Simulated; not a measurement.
**NbB2 (P6/mmm): cost and accuracy of phonon frequencies**

Which level is worth its cost for the vibrations of NbB2 (P6/mmm)?

Program: an electronic-structure code. Level of theory: DFT PBEsol, scalar-relativistic, plane waves, PAW, in the first sound run; inputs show where later runs differ. Results are calculated unless marked as measured.

The database entry behind the starting cell differs from later determinations by our own check (an axis about 1.2 % long against later determinations), so it need not match the best structure at ambient conditions.

### 1. Starting point

It takes space group P6/mmm (No. 191, hexagonal). Conventional cell: a = 3.086 Å, b = 3.086 Å, c = 3.306 Å, α = 90.00°, β = 90.00°, γ = 120.00°. Nearest to Nb lie 12 B at 2.43 Å. Nearest to B lie 3 B at 1.78 Å and 6 Nb at 2.43 Å. Farther neighbours are not listed.

### 2. Bringing the structure to rest

The cell and atoms are relaxed, since residual forces and stress would shift the frequencies.

The input, input.yaml:

```yaml
crystal:
  lattice:
    - [3.086, 0.0, 0.0]
    - [-1.543, 2.6725543961, 0.0]
    - [0.0, 0.0, 3.306]
  atoms:
    - { symbol: Nb, position: [0.0, 0.0, 0.0] }
    - { symbol: B, position: [0.3333333333, 0.6666666667, 0.5] }
    - { symbol: B, position: [0.6666666667, 0.3333333333, 0.5] }
kpoints:
  mp_grid: { grid: [15, 15, 12] }
hamiltonian:
  xc: pbesol
scf:
  occupations: { method: gaussian, width: 0.1 }
output:
  forces: true
  stress: true
  eigenvalues: true
  write_density: true
  write_potential: true
  elf: true
  volumetric_format: npy
relax:
  adjacent_minimum: "off"
  f_tol: 0.005
  max_steps: 80
  cell: { stress_tol: 0.05 }
```

Launch:

```bash
$ dft run input.yaml --threads 4 --pin off --max-ram 16384MiB --backend cpu --events-out ev --progress --plain --runs-dir out
```

Numbers of over 12 decimals in the logs are rounded to 6 here.

The log of the run:

```text
Engine: dft, aarch64-unknown-linux-gnu
Pseudopotentials: kind: paw
Pseudopotential: Nb, paw, valence charge 13, recommended cutoff 420 eV (normal), Nb.paw
Pseudopotential: B, paw, valence charge 3, recommended cutoff 420 eV (normal), B.paw
Functional definition: PBEsol
  exchange = pbesol_x
  correlation = pbesol_c
Crystal: 3 atoms, lattice volume = 27.266 Å³
Basis set: ecut = 420 eV, 551 PW (Γ), exchange–correlation on 48×48×48 points (8 copies of the dense FFT grid, shifted against one another)
Bands: 14, of which v1, the nominal top of the filled ones, is band 10 counted from 1 (9 counted from 0)
Symmetry: 24 space group operations
Space group: P6/mmm (ITA 191), of the structure as read, at distance tolerance 3.0e-5 Å
k-points: 189 of 2700
Non-local potential: Nb, projectors of the file, l = 0: 3, l = 1: 2, l = 2: 2, l = 3: 1
Non-local potential: B, projectors of the file, l = 0: 2, l = 1: 2, l = 2: 1
PAW form: soft (Blöchl's): semilocal exchange-correlation on the pseudo side does not see the compensation charge
PAW frozen core: Nb, regenerated for the run's functional, and the local potential with it (the file was generated under x = pbe(κ = 0.804, μ = 0.219515), c = pbe(β = 0.066725))
PAW frozen core: B, regenerated for the run's functional, and the local potential with it (the file was generated under x = pbe(κ = 0.804, μ = 0.219515), c = pbe(β = 0.066725))
PAW one-centre angular grid: Nb, 590 points (default); XC on 64 Gauss nodes
PAW one-centre angular grid: B, 110 points (default); XC on 64 Gauss nodes
Initial density: superposition of atomic densities (neutral atoms: chi_scale 0, normalization atom), corrected by the library's trained network
Initial wavefunctions: pseudopotential atomic-orbital guess
Functional: x = pbesol(κ = 0.804, μ = 0.123457), c = pbesol(β = 0.046)
SCF iter   1: F=—  HF=-4803.157530 eV  |F-HF|=—  |Δ(HF+E_count)|=         —  Δρ=4.69e-3  dr2=8.27e-3  ethr=1.77e-3  ⟨swp⟩=5.2  Hψ=14133  notcnv=0
preconditioner: auto → none  [metal: Δε(μ)=0.018 eV  Ē_g=9.450 eV  σ=0.100 eV  W_gap=0.10  n_scr=8 (ndim 8)  ℏωp=23.6 eV  f_vac=0.000  D(μ)=0.86/eV (n_scr^D=8)  sad-step TF]
SCF iter   2: F=—  HF=-4803.156257 eV  |F-HF|=—  |Δ(HF+E_count)|=   1.27e-3  Δρ=3.26e-3  dr2=4.73e-3  ethr=4.35e-5  ⟨swp⟩=1.0  Hψ=4181  notcnv=0
SCF iter   3: F=—  HF=-4803.155016 eV  |F-HF|=—  |Δ(HF+E_count)|=   1.24e-3  Δρ=7.58e-4  dr2=8.30e-5  ethr=2.49e-5  ⟨swp⟩=2.0  Hψ=3525  notcnv=0
SCF iter   4: F=—  HF=-4803.154988 eV  |F-HF|=—  |Δ(HF+E_count)|=   2.83e-5  Δρ=1.81e-4  dr2=3.21e-6  ethr=4.37e-7  ⟨swp⟩=2.0  Hψ=4352  notcnv=0
SCF iter   5: F=—  HF=-4803.154987 eV  |F-HF|=—  |Δ(HF+E_count)|=   3.11e-7  Δρ=2.52e-5  dr2=1.20e-7  ethr=1.69e-8  ⟨swp⟩=2.9  Hψ=4353  notcnv=0
SCF iter   6: F=-4803.154987 eV  HF=-4803.154987 eV  |F-HF|=6.82e-9  |Δ(HF+E_count)|=   4.70e-8  Δρ=8.39e-6  dr2=9.79e-9  ethr=5.26e-10  ⟨swp⟩=8.4  Hψ=14397  notcnv=0
SCF 1 converged in 6 iterations: F = -4803.154987 eV  dr2 = 9.79e-9
  greatest PAW one-centre occupation: 0.998 electrons in one spin orbital (limit 2), on the Nb atom at site 0 (counted from 0), in its partial waves of l = 0
relax step   1: F+E_penalty+E_count = -4803.15498740 eV  Δ(F+E_penalty+E_count) = +0.000e0 eV  max|allowed force component| = 2.159e-16 eV/Å  Δτ_max = 0.0000 Å  P = +0.456 GPa  Ω = 27.266 Å³  (6 SCF iters, dr2 threshold 1.00e-7 eV, accepted)
Crystal: 3 atoms, lattice volume = 27.265 Å³
Initial density: handed on by an earlier stage of this run
Initial wavefunctions: those handed on with the density
iter 1 solved again at ethr=8.24e-7 eV; its pass at ethr=3.10e-3 eV (dr2=1.57e-4 eV) is discarded
SCF iter   1: F=—  HF=-4803.155969 eV  |F-HF|=—  |Δ(HF+E_count)|=         —  Δρ=8.73e-4  dr2=2.12e-4  ethr=8.24e-7  ⟨swp⟩=2.2  Hψ=16590  notcnv=0
preconditioner: auto → none  [metal: Δε(μ)=0.026 eV  Ē_g=9.475 eV  σ=0.100 eV  W_gap=0.15  n_scr=8 (ndim 8)  ℏωp=23.6 eV  f_vac=0.000  D(μ)=0.90/eV (n_scr^D=8)]
SCF iter   2: F=—  HF=-4803.155906 eV  |F-HF|=—  |Δ(HF+E_count)|=   6.30e-5  Δρ=3.23e-4  dr2=2.51e-5  ethr=8.24e-7  ⟨swp⟩=2.7  Hψ=4289  notcnv=0
SCF iter   3: F=—  HF=-4803.155900 eV  |F-HF|=—  |Δ(HF+E_count)|=   6.56e-6  Δρ=5.59e-5  dr2=5.10e-7  ethr=1.32e-7  ⟨swp⟩=2.3  Hψ=3463  notcnv=0
iter 4 did not close the SCF: its close was put off for the readings that it lacked (scf_convergence_deferred on its scf_iter line)
SCF iter   4: F=-4803.155900 eV  HF=-4803.155900 eV  |F-HF|=1.54e-9  |Δ(HF+E_count)|=   7.59e-8  Δρ=8.40e-6  dr2=6.01e-9  ethr=2.68e-9  ⟨swp⟩=2.5  Hψ=3580  notcnv=0
iter 5 did not close the SCF: its close was put off for the readings that it lacked (scf_convergence_deferred on its scf_iter line)
SCF iter   5: F=-4803.155900 eV  HF=-4803.155900 eV  |F-HF|=5.46e-12  |Δ(HF+E_count)|=   2.31e-9  Δρ=6.19e-7  dr2=3.65e-11  ethr=3.16e-11  ⟨swp⟩=2.2  Hψ=4169  notcnv=0
SCF iter   6: F=-4803.155900 eV  HF=-4803.155900 eV  |F-HF|=9.09e-13  |Δ(HF+E_count)|=  7.28e-12  Δρ=1.27e-7  dr2=1.39e-12  ethr=1.00e-12  ⟨swp⟩=4.2  Hψ=11121  notcnv=0
SCF 2 converged in 6 iterations: F = -4803.155900 eV  dr2 = 1.39e-12
relax step   2: F+E_penalty+E_count = -4803.15589984 eV  Δ(F+E_penalty+E_count) = -9.124e-4 eV  max|allowed force component| = 3.701e-16 eV/Å  Δτ_max = 0.0000 Å  P = +0.339 GPa  Ω = 27.265 Å³  energy of the carried Pulay correction = -1.020e-5 eV  (6 SCF iters, dr2 threshold 3.00e-7 eV, accepted)
Crystal: 3 atoms, lattice volume = 27.294 Å³
iter 1 solved again at ethr=1.26e-7 eV; its pass at ethr=3.10e-3 eV (dr2=2.39e-5 eV) is discarded
SCF iter   1: F=—  HF=-4803.155900 eV  |F-HF|=—  |Δ(HF+E_count)|=         —  Δρ=2.10e-4  dr2=2.32e-5  ethr=1.26e-7  ⟨swp⟩=1.0  Hψ=14080  notcnv=0
preconditioner: auto → none  [metal: Δε(μ)=0.026 eV  Ē_g=9.467 eV  σ=0.100 eV  W_gap=0.14  n_scr=8 (ndim 8)  ℏωp=23.6 eV  f_vac=0.000  D(μ)=0.90/eV (n_scr^D=8)]
SCF iter   2: F=—  HF=-4803.155898 eV  |F-HF|=—  |Δ(HF+E_count)|=   2.43e-6  Δρ=8.38e-5  dr2=3.41e-6  ethr=1.22e-7  ⟨swp⟩=1.3  Hψ=2902  notcnv=0
iter 3 did not close the SCF: its close was put off for the readings that it lacked (scf_convergence_deferred on its scf_iter line)
SCF iter   3: F=-4803.155897 eV  HF=-4803.155897 eV  |F-HF|=5.86e-9  |Δ(HF+E_count)|=   9.33e-7  Δρ=9.18e-6  dr2=1.47e-8  ethr=1.80e-8  ⟨swp⟩=2.1  Hψ=3383  notcnv=0
iter 4 did not close the SCF: its close was put off for the readings that it lacked (scf_convergence_deferred on its scf_iter line)
SCF iter   4: F=-4803.155897 eV  HF=-4803.155897 eV  |F-HF|=4.46e-11  |Δ(HF+E_count)|=   1.40e-9  Δρ=2.01e-6  dr2=4.89e-10  ethr=7.76e-11  ⟨swp⟩=2.4  Hψ=4066  notcnv=0
iter 5 did not close the SCF: its close was put off for the readings that it lacked (scf_convergence_deferred on its scf_iter line)
SCF iter   5: F=-4803.155897 eV  HF=-4803.155897 eV  |F-HF|=3.64e-12  |Δ(HF+E_count)|=  4.82e-11  Δρ=2.82e-7  dr2=9.83e-12  ethr=2.58e-12  ⟨swp⟩=2.7  Hψ=4350  notcnv=0
SCF iter   6: F=-4803.155897 eV  HF=-4803.155897 eV  |F-HF|=0.00e0  |Δ(HF+E_count)|=    0.00e0  Δρ=4.29e-8  dr2=1.11e-13  ethr=1.00e-12  ⟨swp⟩=3.8  Hψ=10007  notcnv=0
SCF 3 converged in 6 iterations: F = -4803.155897 eV  dr2 = 1.11e-13
relax step   3: F+E_penalty+E_count = -4803.15589698 eV  Δ(F+E_penalty+E_count) = +2.855e-6 eV  max|allowed force component| = 2.498e-16 eV/Å  Δτ_max = 0.0000 Å  P = +0.015 GPa  Ω = 27.294 Å³  energy of the carried Pulay correction = -4.522e-5 eV  (6 SCF iters, dr2 threshold 2.92e-7 eV, accepted)
Initial wavefunctions: pseudopotential atomic-orbital guess (no wavefunctions were taken with the density)
iter 1 solved again at ethr=3.59e-8 eV; its pass at ethr=3.10e-3 eV (dr2=6.83e-6 eV) is discarded
SCF iter   1: F=—  HF=-4803.155934 eV  |F-HF|=—  |Δ(HF+E_count)|=         —  Δρ=1.46e-5  dr2=5.73e-9  ethr=3.59e-8  ⟨swp⟩=2.9  Hψ=20909  notcnv=0
preconditioner: auto → none  [metal: Δε(μ)=0.026 eV  Ē_g=9.469 eV  σ=0.100 eV  W_gap=0.14  n_scr=8 (ndim 8)  ℏωp=23.6 eV  f_vac=0.000  D(μ)=0.90/eV (n_scr^D=8)]
SCF iter   2: F=—  HF=-4803.155937 eV  |F-HF|=—  |Δ(HF+E_count)|=   3.14e-6  Δρ=7.35e-6  dr2=1.44e-9  ethr=3.02e-11  ⟨swp⟩=2.1  Hψ=4199  notcnv=0
SCF iter   3: F=—  HF=-4803.155937 eV  |F-HF|=—  |Δ(HF+E_count)|=   3.41e-9  Δρ=3.70e-7  dr2=4.43e-11  ethr=7.58e-12  ⟨swp⟩=2.0  Hψ=3656  notcnv=0
iter 4 did not close the SCF: its close was put off for the readings that it lacked (scf_convergence_deferred on its scf_iter line)
SCF iter   4: F=-4803.155937 eV  HF=-4803.155937 eV  |F-HF|=2.73e-12  |Δ(HF+E_count)|=  8.19e-12  Δρ=9.10e-8  dr2=2.46e-12  ethr=1.00e-12  ⟨swp⟩=1.0  Hψ=2648  notcnv=0
iter 5 did not close the SCF: its close was put off for the readings that it lacked (scf_convergence_deferred on its scf_iter line)
SCF iter   5: F=-4803.155937 eV  HF=-4803.155937 eV  |F-HF|=9.09e-13  |Δ(HF+E_count)|=  2.73e-12  Δρ=2.02e-8  dr2=1.31e-13  ethr=1.00e-12  ⟨swp⟩=1.0  Hψ=2646  notcnv=0
iter 6 did not close the SCF: its close was put off for the readings that it lacked (scf_convergence_deferred on its scf_iter line)
SCF iter   6: F=-4803.155937 eV  HF=-4803.155937 eV  |F-HF|=1.82e-12  |Δ(HF+E_count)|=  9.09e-13  Δρ=3.68e-9  dr2=3.81e-15  ethr=1.00e-12  ⟨swp⟩=1.0  Hψ=2646  notcnv=0
iter 7 did not close the SCF: its close was put off for the readings that it lacked (scf_convergence_deferred on its scf_iter line)
SCF iter   7: F=-4803.155937 eV  HF=-4803.155937 eV  |F-HF|=0.00e0  |Δ(HF+E_count)|=  9.09e-13  Δρ=1.92e-9  dr2=1.38e-15  ethr=1.00e-12  ⟨swp⟩=1.0  Hψ=2646  notcnv=0
SCF iter   8: F=-4803.155937 eV  HF=-4803.155937 eV  |F-HF|=2.73e-12  |Δ(HF+E_count)|=    0.00e0  Δρ=9.75e-11  dr2=2.17e-18  ethr=1.00e-12  ⟨swp⟩=2.0  Hψ=6653  notcnv=0
SCF 4 converged in 8 iterations: F = -4803.155937 eV  dr2 = 2.17e-18
relax step   4: F+E_penalty+E_count = -4803.15593715 eV  Δ(F+E_penalty+E_count) = -4.017e-5 eV  max|allowed force component| = 2.498e-16 eV/Å  Δτ_max = 0.0000 Å  P = +0.016 GPa  Ω = 27.294 Å³  stress off target by 2.13e-2 GPa  SCF on the basis re-selected at this cell (its energy is not comparable with the rows above)  (8 SCF iters)
basis re-selected at this cell: Δ(F+E_penalty+E_count) = -4.017e-5 eV, ΔP = +0.001 GPa vs the last step (what re-selecting the basis moved, of the pressure what is left beyond the Pulay correction that the steps carried, after the strain that the cell walked since its last selection, with what the two solves' SCF thresholds leave and, on support functions, any second-order correction that the steps lacked; it is no m [...]
SCF converged after 8 iterations
Free energy (F): -4803.155937 eV
Harris-Foulkes:  -4803.155937 eV  (|F-HF|=2.73e-12)
Internal energy: -4803.151439 eV  (E = F + TS)
E sigma→0 (E₀):  -4803.153688 eV
Entropy (-TS):   -0.004498 eV (-1.499 meV/atom)
Fermi energy:    18.660757 eV
--- Per-component energies (eV) ---
  E_band       = -15.379595
  E_kinetic    = 498.623286
  E_local      = -700.953416  (includes V_loc(G=0)·N_el)
  E_nonlocal   = 142.400523
  E_hartree    = 225.700411
  E_xc         = -241.730068
  E_vxc        = -293.048272  (∫ρ·V_xc dr)
  E_paw        = -3168.505996  (= ΣΔE_a)
  E_vpaw       = -113.802543  (= ΣTr[D̂ρ^β])
  E_aug_tail   = 0.000004  (compensation charges beyond the density's cutoff)
  E_ewald      = -1558.904314
  E_core_change = 0.218131  (= ΣΔE_core)
  E_smearing   = -0.004498  (= −TS)
  E_closure    = 0.000000  (closes the sum)
  Σ components = -4803.155937   (vs F -4803.155937, Δ=0.00e0)
--- Forces (eV/Å), atoms counted from 1 ---
  atom   1  Nb    -0.00000000    -0.00000000     0.00000000
  atom   2  B     -0.00000000    -0.00000000     0.00000000
  atom   3  B     -0.00000000     0.00000000    -0.00000000
  max |Σ_I F_I| component: 7.40e-17 eV/Å
--- Stress (GPa, compression-positive) ---
        0.021342       0.000000       0.000000
        0.000000       0.021342      -0.000000
        0.000000      -0.000000       0.005408
  P = ⅓ Tr σ = 0.0160 GPa (0.160 kbar)
--- Band table (eV; the first three rows and the last of 189) ---
  k-point 0: bands = [... 6 lower, 14.2435, 14.2934, 15.5371, 19.9261, 19.9261, 21.8726, 21.8726, 22.9120]
  k-point 1: bands = [... 6 lower, 14.3230, 14.3230, 15.9424, 19.4668, 19.4668, 21.6172, 21.6172, 22.9713]
  k-point 2: bands = [... 6 lower, 14.5602, 14.5602, 16.6732, 18.6367, 18.6367, 20.9401, 20.9401, 22.9494]
  k-point 188: bands = [... 6 lower, 12.4639, 14.2841, 14.2841, 20.9445, 23.3811, 23.3811, 23.8049, 23.8049]
--- Relaxed structure (3 steps of the walk, 3 accepted, 1 SCFs on fresh bases) ---
  F+E_penalty+E_count = -4803.15593715 eV   max|allowed force component| = 2.498e-16 eV/Å   (the final SCF, on the basis selected at the relaxed cell)
  cell:  # Å, volume = 27.2944 Å³
    - [3.094340, 0.0, 0]
    - [-1.547170, 2.679777, 0]
    - [0, -1.0120432911461571e-19, 3.291596]
  atoms:
    - { symbol: Nb, position: [0, 0, 0.0] }
    - { symbol: B, position: [0.333333, 0.666667, 0.5] }
    - { symbol: B, position: [0.666667, 0.333333, 0.5] }
```

Wall time 4.5 s (4 threads of Arm Neoverse V2, shared host); peak memory 0.37 GiB.

Relaxation path:

| step | energy less that of the first step (eV) | largest force component (eV/Å) | pressure (GPa) | volume (Å³) |
| --- | --- | --- | --- | --- |
| 1 | 0.0000 | 0.0000 | 0.46 | 27.27 |
| 2 | -0.0009 | 0.0000 | 0.34 | 27.27 |
| 3 | -0.0009 | 0.0000 | 0.02 | 27.29 |
| 4* | -0.0010 | 0.0000 | 0.02 | 27.29 |

Relaxation steps marked * repeat the geometry before them on a plane-wave basis chosen anew for their cell, so energy and pressure can jump there.

The run keeps the 24 symmetry operations that it works with, so distortions that break them were not tested.

| conventional cell, symmetrised | before | after | change |
| --- | --- | --- | --- |
| a (Å) | 3.086 | 3.094 | +0.3 % |
| b (Å) | 3.086 | 3.094 | +0.3 % |
| c (Å) | 3.306 | 3.292 | -0.4 % |
| volume (Å³/atom) | 9.09 | 9.10 | +0.1 % |

Final coordinates:

```cif
data_structure
_symmetry_space_group_name_H-M 'P 1'
_symmetry_Int_Tables_number 1
_cell_length_a 3.0943
_cell_length_b 3.0943
_cell_length_c 3.2916
_cell_angle_alpha 90.000
_cell_angle_beta 90.000
_cell_angle_gamma 120.000
_cell_volume 27.29
loop_
_atom_site_label
_atom_site_type_symbol
_atom_site_fract_x
_atom_site_fract_y
_atom_site_fract_z
_atom_site_occupancy
Nb1 Nb 0.00000 0.00000 0.00000 1
B2 B 0.33333 0.66667 0.50000 1
B3 B 0.66667 0.33333 0.50000 1
```

This step gave:

| Quantity | Value |
| --- | --- |
| pressure | 0.01603 GPa |
| volume per atom | 9.098 Å³ |
| gap on the k-mesh | 0 eV |

Electrostatic potential energy in the ab plane at fractional z = 0.500, with atoms of B within 0.2 Å of it. With pseudopotentials it is smooth inside the atoms' cores, unlike the true potential.

Ten even steps from '_' (-44 eV) to '@' (17 eV):
```
@@@@@@@@@@@@%%%%%%%%@@@@@@@@@@@@
@@@@@@@@%%##**++**##%%@@@@@@@@@@
@@@@@@%%**==::::--**%%@@@@@@@@@@
@@@@%%**--______--**%%@@@@@@@@@@
@@@@##==________==##@@@@@@@@@@@@
@@%%**::______::**%%@@@@%%%%%%@@
%%%%++::____::++%%%%%%##****##%%
%%%%**----==**%%%%%%**==----**%%
%%%%##****##%%%%%%++::____::++%%
@@@@%%%%%%@@@@%%**::______::**%%
@@@@@@@@@@@@@@##==________==##@@
@@@@@@@@@@@@%%**--______--**%%@@
@@@@@@@@@@@@%%**--::::==**%%@@@@
@@@@@@@@@@@@%%##**++**##%%@@@@@@
@@@@@@@@@@@@@@%%%%%%%%@@@@@@@@@@
@@@@@@@@@@@@@@%%%%%%@@@@@@@@@@@@
```
Columns run along a (3.1 Å; values clipped at the 3rd and 97th percentile), rows up along b (3.1 Å). Atoms in or near the plane, at fractional coordinates: B at (0.33, 0.67), B at (0.67, 0.33).

ELF in the ab plane at fractional z = 0.500, with atoms of B within 0.2 Å of it. It is the smooth field of the valence electrons, not physical close to the nuclei.

Values, 16 rows by 16 columns:
```
0.20 0.23 0.31 0.43 0.57 0.69 0.76 0.80 0.80 0.76 0.69 0.57 0.43 0.31 0.23 0.20
0.25 0.31 0.41 0.52 0.60 0.63 0.64 0.63 0.63 0.63 0.60 0.52 0.41 0.31 0.25 0.23
0.35 0.43 0.52 0.56 0.50 0.37 0.28 0.28 0.38 0.50 0.56 0.52 0.43 0.35 0.31 0.31
0.50 0.57 0.60 0.50 0.26 0.07 0.02 0.07 0.26 0.50 0.60 0.57 0.50 0.43 0.41 0.43
0.65 0.69 0.63 0.37 0.07 0.00 0.01 0.07 0.38 0.63 0.69 0.65 0.57 0.52 0.52 0.57
0.76 0.76 0.64 0.28 0.02 0.01 0.02 0.28 0.63 0.76 0.76 0.69 0.60 0.56 0.60 0.69
0.82 0.80 0.63 0.28 0.07 0.07 0.28 0.63 0.80 0.82 0.76 0.63 0.50 0.50 0.63 0.76
0.84 0.80 0.63 0.38 0.26 0.38 0.63 0.80 0.83 0.80 0.63 0.38 0.26 0.38 0.63 0.80
0.82 0.76 0.63 0.50 0.50 0.63 0.76 0.82 0.80 0.63 0.28 0.07 0.07 0.28 0.63 0.80
0.76 0.69 0.60 0.56 0.60 0.69 0.76 0.76 0.63 0.28 0.02 0.01 0.02 0.28 0.64 0.76
0.65 0.57 0.52 0.52 0.57 0.65 0.69 0.63 0.38 0.07 0.01 0.00 0.07 0.37 0.63 0.69
0.50 0.43 0.41 0.43 0.50 0.57 0.60 0.50 0.26 0.07 0.02 0.07 0.26 0.50 0.60 0.57
0.35 0.31 0.31 0.35 0.43 0.52 0.56 0.50 0.38 0.28 0.28 0.37 0.50 0.56 0.52 0.43
0.25 0.23 0.25 0.31 0.41 0.52 0.60 0.63 0.63 0.63 0.64 0.63 0.60 0.52 0.41 0.31
0.20 0.20 0.23 0.31 0.43 0.57 0.69 0.76 0.80 0.80 0.76 0.69 0.57 0.43 0.31 0.23
0.18 0.20 0.25 0.35 0.50 0.65 0.76 0.82 0.84 0.82 0.76 0.65 0.50 0.35 0.25 0.20
```
Columns run along a (3.1 Å), rows up along b (3.1 Å). Atoms in or near the plane, at fractional coordinates: B at (0.33, 0.67), B at (0.67, 0.33).

Valence density in the ab plane at fractional z = 0.500, with atoms of B within 0.2 Å of it. It is the smooth field of the valence electrons, not physical close to the nuclei.

Ten even steps from '0' (0.20 e/Å³) to '9' (0.81 e/Å³):
```
0012357997532100
0113579997531100
1235788887532111
2357864687532212
4578622687543333
6798424897655555
8998668998777777
8998889989988899
8777777899866899
6555556798424897
4333345786226875
2212235786468753
1111235788887532
0001135799975311
0001235799753210
0001246888642100
```
Columns run along a (3.1 Å), rows up along b (3.1 Å). Atoms in or near the plane, at fractional coordinates: B at (0.33, 0.67), B at (0.67, 0.33).

In this step the volume went from 9.09 to 9.10 Å³/atom.

### 3. Tight relaxation

Phonons need a cell at rest on their own settings, so the relaxation is repeated with tight tolerances on forces and stress, using the mesh and the filling of the phonon run that follows.

The input, input.yaml:

```yaml
crystal:
  lattice:
    - [3.0943402906, 0.0, 0.0]
    - [-1.5471701453, 2.6797772996, 0.0]
    - [0.0, 0.0, 3.2915957273]
  atoms:
    - { symbol: Nb, position: [0.0, 0.0, 0.0] }
    - { symbol: B, position: [0.3333333333, 0.6666666667, 0.5] }
    - { symbol: B, position: [0.6666666667, 0.3333333333, 0.5] }
kpoints:
  mp_grid: { grid: [15, 15, 12] }
hamiltonian:
  xc: pbesol
scf:
  occupations: { method: methfessel_paxton, width: 0.2 }
output:
  forces: true
  stress: true
  eigenvalues: true
relax:
  adjacent_minimum: "off"
  f_tol: 0.001
  max_steps: 60
  cell: { stress_tol: 0.01 }
```

The log of the run:

```text
[...]
Crystal: 3 atoms, lattice volume = 27.294 Å³
Basis set: ecut = 420 eV, 551 PW (Γ), exchange–correlation on 48×48×48 points (8 copies of the dense FFT grid, shifted against one another)
Bands: 14, of which v1, the nominal top of the filled ones, is band 10 counted from 1 (9 counted from 0)
Symmetry: 24 space group operations
[...]
k-points: 189 of 2700
[...]
k-point 188: bands = [... 6 lower, 12.4681, 14.2834, 14.2834, 20.9497, 23.3845, 23.3845, 23.8068, 23.8068]
--- Relaxed structure (3 steps of the walk, 3 accepted, 1 SCFs on fresh bases) ---
[...]
cell:  # Å, volume = 27.2932 Å³
    - [3.095005, 0.0, 0.0]
    - [-1.547503, 2.680353, 0.0]
    - [0.0, 0.0, 3.290040]
  atoms:
    - { symbol: Nb, position: [0, 0, 0.0] }
    - { symbol: B, position: [0.333333, 0.666667, 0.500000] }
    - { symbol: B, position: [0.666667, 0.333333, 0.500000] }
[key lines of the parts left out:]
SCF converged after 4 iterations
Free energy (F): -4803.153329 eV
Fermi energy:    18.665445 eV
P = ⅓ Tr σ = 0.0008 GPa (0.008 kbar)
```

Elapsed: 3.8 s, on 4 threads; peak memory 0.37 GiB.

Little changed from the start: no atom moved by 0.005 Å and no cell edge by 0.1 %.

Numbers from this step:

```
pressure : 8.21e-4 GPa
```

The forces vanish by symmetry and the pressure is 0.001 GPa, within the tolerances set. The cell now holds 9.10 Å³/atom.

[end of part 1 of 2]

[Logs are printed without paths, hosts, clocks, repeated set-up lines and the standing remarks that a program may print on its own settings, such as how far it seeks lower states.]

[Hosts, paths, dates, database ids (printed as entryN), source tags and the programs' standing remarks are cut or masked in the printed files.]
